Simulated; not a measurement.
# Polarisability and absorbance of two-dimensional MgVBr2O (model structure)

Wanted: the polarisability per area and the absorbance of a MgVBr2O (model structure) sheet. The cell was made here by substitution or stacking, whether or not such a phase is known.

Method: DFT, PBE+U, plane-wave PAW, default files, scalar-relativistic, independent-particle optical response without local fields.

### 1. Set-up

The cell holds 5 atoms: 2 Br, 1 V, 1 Mg and 1 O. Cell: a = 4.566 Å, b = 4.149 Å, c = 30.755 Å, α = 90.0°, β = 90.0°, γ = 90.0°. All Cl replaced by Br in a single layer of MgVCl2O. Vacuum lies along c. The height across the vacuum is the one that the program set for its solve, not the one typed.

Structure file:

```cif
data_structure
_symmetry_space_group_name_H-M 'P 1'
_symmetry_Int_Tables_number 1
_cell_length_a 4.5662
_cell_length_b 4.1485
_cell_length_c 30.7548
_cell_angle_alpha 90.000
_cell_angle_beta 90.000
_cell_angle_gamma 90.000
_cell_volume 582.59
loop_
_atom_site_label
_atom_site_type_symbol
_atom_site_fract_x
_atom_site_fract_y
_atom_site_fract_z
_atom_site_occupancy
Br1 Br 0.49498 0.50000 0.37012 1
Br2 Br 0.49993 0.50000 0.25705 1
V3 V 0.50042 0.00000 0.31463 1
Mg4 Mg 0.00203 0.50000 0.31010 1
O5 O 0.00000 0.00000 0.31233 1
```

### 2. Relaxation

The structure was built or cut out here, so it is relaxed before any spectrum is computed.

This step: DFT, PBE+U, plane-wave PAW, default files, scalar-relativistic, relaxation.

input.yaml reads:

```yaml
crystal:
  lattice:
    - [4.5661768, 0.0, 0.0]
    - [0.0, 4.14852457, 0.0]
    - [0.0, 0.0, 19.28850829]
  atoms:
    - { symbol: Br, position: [0.49498188, 0.5, 0.59014234] }
    - { symbol: Br, position: [0.49992749, 0.5, 0.40985766] }
    - { symbol: V, position: [0.50041859, 0.0, 0.5016682], spin: 2.0 }
    - { symbol: Mg, position: [0.00203253, 0.5, 0.49444965] }
    - { symbol: O, position: [0.0, 0.0, 0.49800552] }
  periodic: [true, true, false]
magnetization:
  spin_polarized: true
kpoints:
  mp_grid: { grid: [6, 7, 1] }
scf:
  occupations: { method: fermi_dirac, width: 0.05 }
hamiltonian:
  xc: pbe
  pseudopotentials: { kind: paw }
  hubbard: [{ species: V, l: d, u_eff: 3.25 }]
output:
  forces: true
  stress: true
relax:
  f_tol: 0.02
  max_steps: 50
  cell: {}
```

Run with:

```console
$ dft run input.yaml --threads 4 --pin off --max-ram 8192MiB --backend cpu --events-out ev --progress --plain --runs-dir out
```

Numbers of over 12 decimals in the logs are rounded to 6 here.

Output:

```text
Warning: crystal.periodic: the lattice vector that does not repeat stood 0.000° off the slab's normal, 19.289 Å along it as the deck builds it. The run solves the slab on a vector along the normal, 30.755 Å long, with every atom where it was (on the deck's vector they left 15.81 Å outside them, and the widest stretch free of ions among them is 1.71 Å). A fractional position that the run reports is one of the run's ce [...]
crystal.periodic: the lattice vector that does not repeat stood 0.000° off the slab's normal, 19.289 Å along it as the deck builds it. The run solves the slab on a vector along the normal, 30.755 Å long, with every atom where it was (on the deck's vector they left 15.81 Å outside them, and the widest stretch free of ions among them is 1.71 Å). A fractional position that the run reports is one of the run's cell, which [...]
Br: projections on atomic orbitals take those of the free atom [Ar 3d10] 4s2 4p5, of charge +0.00 (hamiltonian.pseudopotentials.projection_atoms); the dataset's partial waves leave at most 2.8e-6 of an orbital's norm unspanned inside its sphere
V: projections on atomic orbitals take those of the free atom [Ne] 3s2 3p6 3d3 4s2, of charge +0.00 (hamiltonian.pseudopotentials.projection_atoms); the dataset's partial waves leave at most 5.8e-7 of an orbital's norm unspanned inside its sphere
Mg: projections on atomic orbitals take those of the free atom [He] 2s2 2p6 3s2, of charge +0.00 (hamiltonian.pseudopotentials.projection_atoms); the dataset's partial waves leave at most 2.0e-8 of an orbital's norm unspanned inside its sphere
O: projections on atomic orbitals take those of the free atom [He] 2s2 2p4, of charge +0.00 (hamiltonian.pseudopotentials.projection_atoms); the dataset's partial waves leave at most 1.9e-8 of an orbital's norm unspanned inside its sphere
Engine: dft, aarch64-unknown-linux-gnu
Pseudopotentials: kind: paw
Pseudopotential: Br, paw, valence charge 7, recommended cutoff 420 eV (normal), Br.paw
Pseudopotential: V, paw, valence charge 13, recommended cutoff 420 eV (normal), V.paw
Pseudopotential: Mg, paw, valence charge 10, recommended cutoff 420 eV (normal), Mg.paw
Pseudopotential: O, paw, valence charge 6, recommended cutoff 420 eV (normal), O.paw
Functional definition: PBE
  parameter kappa = 0.804
  parameter beta = 0.066725
  exchange = pbe_x(kappa = kappa, mu = beta*pi^2/3)
  correlation = pbe_c(beta = beta)
Crystal: 5 atoms, lattice volume = 582.586 Å³
Basis set: ecut = 420 eV, 11361 PW (Γ), exchange–correlation on 64×60×432 points (8 copies of the dense FFT grid, shifted against one another)
Bands: 28, of which v1, the nominal top of the filled ones, is band 22 counted from 1 (21 counted from 0)
Symmetry: 2 space group operations
Space group: Pm (ITA 6), of the structure as read, at distance tolerance 8.4e-5 Å
Magnetic group: BNS 6.18 (UNI 25), of the structure as read, at distance tolerance 8.4e-5 Å
k-points: 16 of 42 (time reversal used)
Non-local potential: Br, projectors of the file, l = 0: 2, l = 1: 2, l = 2: 2
Non-local potential: V, projectors of the file, l = 0: 3, l = 1: 2, l = 2: 3, l = 3: 1
Non-local potential: Mg, projectors of the file, l = 0: 3, l = 1: 2, l = 2: 1
Non-local potential: O, projectors of the file, l = 0: 2, l = 1: 2, l = 2: 1
PAW form: soft (Blöchl's): semilocal exchange-correlation on the pseudo side does not see the compensation charge
PAW one-centre angular grid: Br, 110 points (default); XC on 64 Gauss nodes
PAW one-centre angular grid: V, 590 points (default); XC on 64 Gauss nodes
PAW one-centre angular grid: Mg, 110 points (default); XC on 64 Gauss nodes
PAW one-centre angular grid: O, 110 points (default); XC on 64 Gauss nodes
Initial density: superposition of atomic densities (neutral atoms: chi_scale 0, normalization atom)
Starting moments: Σ|m| = 2 μB on 1 of 5 sites
Initial wavefunctions: pseudopotential atomic-orbital guess
Functional: x = pbe(κ = 0.804, μ = 0.219515), c = pbe(β = 0.066725)
SCF iter   1: F=—  HF=-10973.750274 eV  |F-HF|=—  |Δ(HF+E_count)|=         —  Δρ=2.51e-2 (↑2.51e-2 ↓2.03e-2)  dr2=1.03e1  dr2_m=9.76e-1  M=3.000 μB ∫|m|=3.271 μB  β_m=1.00  ethr=3.10e-3  ⟨swp⟩=17.6  Hψ=6703  notcnv=0
preconditioner: auto → none  [metal: Δε(μ)=0.046 eV  Ē_g=9.062 eV  σ=0.050 eV  W_gap=0.22  n_scr=56 (ndim 8)  ℏωp=7.7 eV  f_vac=0.776  D(μ)=1.48/eV (n_scr^D=6)  sad-step TF]
SCF iter   2: F=—  HF=-10972.670665 eV  |F-HF|=—  |Δ(HF+E_count)|=    1.08e0  Δρ=8.78e-3 (↑8.78e-3 ↓7.22e-3)  dr2=2.45e0  dr2_m=1.51e-2  M=3.000 μB ∫|m|=3.329 μB  β_m=1.00  ethr=3.10e-3  ⟨swp⟩=3.3  Hψ=2054  notcnv=0  defer=33
preconditioner: auto → Resta (q_TF=auto, 1.767 Å⁻¹)  ε∞=1.7  [insulator: Δε(μ)=0.895 eV  Ē_g=9.063 eV  σ=0.050 eV  W_gap=1.00  n_scr=56 (ndim 8)  ℏωp=7.7 eV  f_vac=0.773  D(μ)=0.00/eV (n_scr^D=0)  ε∞_Penn≈1.7  vacuum switching on, ρ_ref=6.0e-3 e/Å³]
spin=Collinear: Resta preconditioning applied to the charge; magnetization (m = ρ↑ − ρ↓) channel mixes plain (no charge-response kernel on spin).
SCF iter   3: F=—  HF=-10972.624732 eV  |F-HF|=—  |Δ(HF+E_count)|=   4.59e-2  Δρ=5.61e-3 (↑5.61e-3 ↓5.14e-3)  dr2=4.40e-1  dr2_m=4.59e-3  M=3.000 μB ∫|m|=3.267 μB  β_m=0.30  ethr=3.10e-3  ⟨swp⟩=3.4  Hψ=1952  notcnv=0  defer=27
SCF iter   4: F=—  HF=-10972.775317 eV  |F-HF|=—  |Δ(HF+E_count)|=   1.51e-1  Δρ=2.14e-3 (↑2.14e-3 ↓1.40e-3)  dr2=7.47e-2  dr2_m=2.80e-3  M=3.000 μB ∫|m|=3.238 μB  β_m=0.30  ethr=1.02e-3  ⟨swp⟩=3.4  Hψ=1755  notcnv=0  defer=27
SCF iter   5: F=—  HF=-10972.907620 eV  |F-HF|=—  |Δ(HF+E_count)|=   1.32e-1  Δρ=1.05e-3 (↑7.82e-4 ↓1.05e-3)  dr2=1.50e-2  dr2_m=1.38e-3  M=3.000 μB ∫|m|=3.224 μB  β_m=1.00  ethr=1.74e-4  ⟨swp⟩=3.8  Hψ=2031  notcnv=0  defer=27
SCF iter   6: F=—  HF=-10972.980062 eV  |F-HF|=—  |Δ(HF+E_count)|=   7.24e-2  Δρ=6.05e-4 (↑6.05e-4 ↓3.89e-4)  dr2=4.34e-3  dr2_m=1.41e-4  M=3.000 μB ∫|m|=3.203 μB  β_m=0.30  ethr=3.49e-5  ⟨swp⟩=2.4  Hψ=1740  notcnv=0  defer=27
SCF iter   7: F=—  HF=-10973.018115 eV  |F-HF|=—  |Δ(HF+E_count)|=   3.81e-2  Δρ=2.39e-4 (↑2.39e-4 ↓1.88e-4)  dr2=4.19e-4  dr2_m=1.27e-4  M=3.000 μB ∫|m|=3.196 μB  β_m=0.30  ethr=1.01e-5  ⟨swp⟩=2.9  Hψ=1612  notcnv=0  defer=27
Mixer restart at iter 7: flushing history
spin-set hold released at iteration 7 (site moments contracting): the magnetisation degrees of freedom join the quasi-Newton model from the next iteration; the mixer history was flushed
[...]
cell:  # Å, volume = 530.4762 Å³
    - [4.344134, 0.0, 0]
    - [0.0, 3.970536, 0.0]
    - [0, 0.0, 30.754845]
  atoms:
    - { symbol: Br, position: [0.499467, 0.5, 0.372118] }
    - { symbol: Br, position: [0.499479, 0.5, 0.253582] }
    - { symbol: V, position: [0.499472, 0.0, 0.312853] }
    - { symbol: Mg, position: [-0.000528882, 0.5, 0.312842] }
    - { symbol: O, position: [-0.000527442, 0.0, 0.312844] }
--- Search for a lower minimum behind the relaxation: the rows below count on from the relaxation's ---
SCF iter   1: F=—  HF=-10974.003458 eV  |F-HF|=—  |Δ(HF+E_count)|=         —  Δρ=2.54e-2 (↑2.54e-2 ↓2.03e-2)  dr2=1.05e1  dr2_m=7.20e-1  M=3.000 μB ∫|m|=3.239 μB  β_m=1.00  ethr=3.10e-3  ⟨swp⟩=18.3  Hψ=7070  notcnv=0
preconditioner: auto → none  [metal: Δε(μ)=0.091 eV  Ē_g=9.343 eV  σ=0.050 eV  W_gap=0.42  n_scr=56 (ndim 8)  ℏωp=8.1 eV  f_vac=0.769  D(μ)=0.84/eV (n_scr^D=4)  sad-step TF]
SCF iter   2: F=—  HF=-10972.948676 eV  |F-HF|=—  |Δ(HF+E_count)|=    1.05e0  Δρ=9.28e-3 (↑9.28e-3 ↓7.94e-3)  dr2=2.75e0  dr2_m=1.23e-2  M=3.000 μB ∫|m|=3.303 μB  β_m=1.00  ethr=3.10e-3  ⟨swp⟩=3.5  Hψ=2196  notcnv=0  defer=35
preconditioner: auto → Resta (q_TF=auto, 1.795 Å⁻¹)  ε∞=1.7  [insulator: Δε(μ)=1.019 eV  Ē_g=9.393 eV  σ=0.050 eV  W_gap=1.00  n_scr=56 (ndim 8)  ℏωp=8.1 eV  f_vac=0.767  D(μ)=0.00/eV (n_scr^D=0)  ε∞_Penn≈1.7  vacuum switching on, ρ_ref=6.4e-3 e/Å³]
spin=Collinear: Resta preconditioning applied to the charge; magnetization (m = ρ↑ − ρ↓) channel mixes plain (no charge-response kernel on spin).
SCF iter   3: F=—  HF=-10972.845786 eV  |F-HF|=—  |Δ(HF+E_count)|=   1.03e-1  Δρ=5.96e-3 (↑5.96e-3 ↓5.41e-3)  dr2=4.32e-1  dr2_m=6.14e-3  M=3.000 μB ∫|m|=3.245 μB  β_m=0.30  ethr=3.10e-3  ⟨swp⟩=3.4  Hψ=1958  notcnv=0  defer=29
SCF iter   4: F=—  HF=-10973.001501 eV  |F-HF|=—  |Δ(HF+E_count)|=   1.56e-1  Δρ=2.31e-3 (↑2.31e-3 ↓1.49e-3)  dr2=8.02e-2  dr2_m=3.56e-3  M=3.000 μB ∫|m|=3.216 μB  β_m=0.30  ethr=1.01e-3  ⟨swp⟩=3.5  Hψ=1925  notcnv=0  defer=28
SCF iter   5: F=—  HF=-10973.138282 eV  |F-HF|=—  |Δ(HF+E_count)|=   1.37e-1  Δρ=1.53e-3 (↑1.03e-3 ↓1.53e-3)  dr2=3.20e-2  dr2_m=1.58e-3  M=3.000 μB ∫|m|=3.203 μB  β_m=1.00  ethr=1.87e-4  ⟨swp⟩=3.8  Hψ=2033  notcnv=0  defer=28
SCF iter   6: F=—  HF=-10973.208023 eV  |F-HF|=—  |Δ(HF+E_count)|=   6.97e-2  Δρ=5.42e-4 (↑5.42e-4 ↓3.61e-4)  dr2=2.76e-3  dr2_m=1.58e-4  M=3.000 μB ∫|m|=3.183 μB  β_m=0.30  ethr=7.43e-5  ⟨swp⟩=2.4  Hψ=1763  notcnv=0  defer=27
SCF iter   7: F=—  HF=-10973.246156 eV  |F-HF|=—  |Δ(HF+E_count)|=   3.81e-2  Δρ=2.73e-4 (↑2.73e-4 ↓1.96e-4)  dr2=3.23e-4  dr2_m=1.46e-4  M=3.000 μB ∫|m|=3.176 μB  β_m=0.30  ethr=6.43e-6  ⟨swp⟩=3.0  Hψ=1705  notcnv=0  defer=27
Mixer restart at iter 7: flushing history
spin-set hold released at iteration 7 (site moments contracting): the magnetisation degrees of freedom join the quasi-Newton model from the next iteration; the mixer history was flushed
SCF iter   8: F=—  HF=-10973.265619 eV  |F-HF|=—  |Δ(HF+E_count)|=   1.95e-2  Δρ=2.72e-4 (↑2.72e-4 ↓1.36e-4)  dr2=2.27e-4  dr2_m=1.39e-4  M=3.000 μB ∫|m|=3.169 μB  β_m=0.65  ethr=7.52e-7  ⟨swp⟩=2.6  Hψ=1552  notcnv=0  defer=27
SCF iter   9: F=—  HF=-10973.286617 eV  |F-HF|=—  |Δ(HF+E_count)|=   2.10e-2  Δρ=2.14e-4 (↑1.86e-4 ↓2.14e-4)  dr2=7.16e-4  dr2_m=3.32e-5  M=3.000 μB ∫|m|=3.150 μB  β_m=0.55  ethr=5.27e-7  ⟨swp⟩=3.5  Hψ=1972  notcnv=0  defer=27
SCF iter  10: F=—  HF=-10973.286474 eV  |F-HF|=—  |Δ(HF+E_count)|=   1.43e-4  Δρ=1.09e-4 (↑1.09e-4 ↓3.80e-5)  dr2=3.79e-5  dr2_m=2.34e-5  M=3.000 μB ∫|m|=3.148 μB  β_m=0.64  ethr=5.27e-7  ⟨swp⟩=2.8  Hψ=1791  notcnv=0  defer=29
SCF iter  11: F=—  HF=-10973.286508 eV  |F-HF|=—  |Δ(HF+E_count)|=   3.40e-5  Δρ=3.90e-5 (↑3.77e-5 ↓3.90e-5)  dr2=1.20e-5  dr2_m=5.14e-6  M=3.000 μB ∫|m|=3.146 μB  β_m=0.68  ethr=8.82e-8  ⟨swp⟩=2.8  Hψ=1665  notcnv=0  defer=29
SCF iter  12: F=—  HF=-10973.286515 eV  |F-HF|=—  |Δ(HF+E_count)|=   6.87e-6  Δρ=2.39e-5 (↑2.39e-5 ↓1.24e-5)  dr2=5.27e-6  dr2_m=5.09e-7  M=3.000 μB ∫|m|=3.145 μB  β_m=0.58  ethr=2.79e-8  ⟨swp⟩=2.7  Hψ=1615  notcnv=0  defer=29
iter 13 did not close the SCF: its close was put off for a magnetic moment that had not settled (scf_convergence_deferred on its scf_iter line)
SCF iter  13: F=-10973.286514 eV  HF=-10973.286514 eV  |F-HF|=3.68e-8  |Δ(HF+E_count)|=   5.56e-7  Δρ=5.51e-6 (↑5.51e-6 ↓3.71e-6)  dr2=5.98e-8  dr2_m=9.25e-8  M=3.000 μB ∫|m|=3.144 μB  β_m=0.70  ethr=2.33e-10  ⟨swp⟩=3.2  Hψ=3448  notcnv=0
SCF iter  14: F=-10973.286514 eV  HF=-10973.286514 eV  |F-HF|=3.46e-10  |Δ(HF+E_count)|=   1.01e-7  Δρ=1.96e-6 (↑1.96e-6 ↓1.07e-6)  dr2=1.23e-8  dr2_m=8.56e-9  M=3.000 μB ∫|m|=3.144 μB  ethr=1.39e-10  ⟨swp⟩=1.9  Hψ=2794  notcnv=0
SCF 1 converged in 14 iterations: F = -10973.286514 eV  dr2 = 1.23e-8
a single-point calculation of the run's input, under the relaxation's own `scf.mixing.negative_modes` where the relaxation goes by `scf.lower_state_search: light` itself or types `scf.max_iter`, was made at the relaxed geometry, from the atoms, in 14 SCF iterations in all. It converged +0.0 meV from the relaxation's final energy, with moments (-0.01, -0.01, 2.25, 0.00, 0.03 Bohr magnetons, atom by atom), which does not count as lower, and the relaxation's result stands. No further magnetic order was relaxed to its end, and one can end lower (see `relax.adjacent_minimum`).
SCF converged after 8 iterations
Magnetization: 3.0000 μB (23.0000 up, 20.0000 down)
Absolute magnetization: 3.1439 μB (∫|ρ↑−ρ↓|, with the PAW one-centre terms)
Spin contamination: 0.0119 ħ² per cell (⟨S²⟩ above its minimum at these occupations)
Per-site moments (μB) at R_I (Å): [(-0.010108, 1.111722), (-0.010114, 1.111776), (2.254069, 0.895976), (0.0021137, 0.818923), (0.033230, 0.818923)]
Free energy (F): -10973.286514 eV
Harris-Foulkes:  -10973.286514 eV  (|F-HF|=6.00e-11)
Internal energy: -10973.286514 eV  (E = F + TS)
E sigma→0 (E₀):  -10973.286514 eV
Fermi energy:    -3.803578 eV
--- Per-component energies (eV) ---
  E_band       = -1132.830642
  E_kinetic    = 852.404741
  E_local      = -65785.223133  (includes V_loc(G=0)·N_el)
  E_nonlocal   = 245.037690
  E_hartree    = 32175.686881
  E_xc         = -760.956334
  E_vxc        = -502.202739  (∫ρ·V_xc dr)
  E_hubbard    = 1.016774  (on-site DFT+U / exact-exchange correction)
  E_vhub       = -3.887852  (the Hubbard potential's part of the band-sum identity)
  E_paw        = -6060.763112  (= ΣΔE_a)
  E_vpaw       = -290.335554  (= ΣTr[D̂ρ^β])
  E_aug_tail   = 0.002755  (compensation charges beyond the density's cutoff)
  E_ewald      = 28359.507222
  E_smearing   = -0.000000  (= −TS)
  E_closure    = -0.000000  (closes the sum)
  Σ components = -10973.286514   (vs F -10973.286514, Δ=0.00e0)
--- Forces (eV/Å), atoms counted from 1 ---
  atom   1  Br     0.00003294    -0.00000000     0.00010735
  atom   2  Br    -0.00004252     0.00000000    -0.00020978
  atom   3  V      0.00002183     0.00000000    -0.00031150
  atom   4  Mg     0.00001796    -0.00000000     0.00011521
  atom   5  O     -0.00002230    -0.00000000     0.00029889
  max |Σ_I F_I| component: 7.91e-6 eV/Å
--- 2D stress c σ (N/m, compression-positive) ---
        0.000629       0.000000      -0.000000
        0.000000      -0.003024      -0.000000
       -0.000000      -0.000000       0.000000
  P = ½ c Tr σ = -0.0012 N/m
--- Relaxed structure (6 steps of the walk, 6 accepted, 2 SCFs on fresh bases) ---
  F+E_penalty+E_count = -10973.28651419 eV   max|allowed force component| = 3.115e-4 eV/Å   (the final SCF, on the basis selected at the relaxed cell)
  cell:  # Å, volume = 530.4762 Å³
    - [4.344134, 0.0, 0]
    - [0.0, 3.970536, 0.0]
    - [0, 0.0, 30.754845]
  atoms:
    - { symbol: Br, position: [0.499467, 0.5, 0.372118] }
    - { symbol: Br, position: [0.499479, 0.5, 0.253582] }
    - { symbol: V, position: [0.499472, 0.0, 0.312853] }
    - { symbol: Mg, position: [-0.000528882, 0.5, 0.312842] }
    - { symbol: O, position: [-0.000527442, 0.0, 0.312844] }
```

Elapsed: 2 min, on 4 threads of Arm Neoverse V2, shared host; peak memory 1.3 GiB; 7.8 min of CPU time.

With the open boundary the program solves in a cell lengthened to 30.8 Å along the normal; volumes below are of that cell.

The steps of the relaxation:

```tsv
step	energy less that of the first step (eV)	largest force component (eV/Å)	volume (Å³)
1	0.0000	0.2654	582.59
2	-0.1668	0.3427	552.67
3	-0.2288	0.1121	529.34
4	-0.2312	0.0438	530.63
5	-0.2323	0.0157	530.91
6*	-0.2275	0.0157	530.91
7	-0.2277	0.0003	530.48
8*	-0.2276	0.0003	530.48
8*	-0.2276	0.0003	530.48
```

Relaxation steps marked * repeat the geometry before them on a plane-wave basis chosen anew for their cell, so energy and pressure can jump there.

Forces are held to the 2 operations that the run works with; a distortion that breaks them can't arise in this run.

```tsv
cell as run	before	after	change
a (Å)	4.566	4.344	-4.9 %
b (Å)	4.149	3.971	-4.3 %
```

The atoms that moved most (Å, along periodic axes as changes of fractional coordinates times the final cell, across vacuum about the mean position):

```tsv
atom	dx	dy	dz	length
Br2	-0.002	0.000	-0.107	0.107
Mg4	-0.011	0.000	0.084	0.085
Br1	0.019	0.000	0.061	0.064
V3	-0.004	0.000	-0.055	0.055
O5	-0.002	0.000	0.016	0.016
```

The relaxed structure:

```xyz
5
Lattice="4.3441 0.0000 0.0000 0.0000 3.9705 0.0000 0.0000 0.0000 30.7548" Properties=species:S:1:pos:R:3
Br    2.1697    1.9853   11.4444
Br    2.1698    1.9853    7.7989
V     2.1698    0.0000    9.6217
Mg   -0.0023    1.9853    9.6214
O    -0.0023    0.0000    9.6215
```

The relaxation ends with a largest force component of 3.1e-4 eV/Å.

(Continued in part 2 of 2.)

[Logs are printed without paths, hosts, clocks, repeated set-up lines and the standing remarks that a program may print on its own settings, such as how far it seeks lower states.]

[Hosts, paths, dates, database ids (printed as entryN), source tags and the programs' standing remarks are cut or masked in the printed files.]
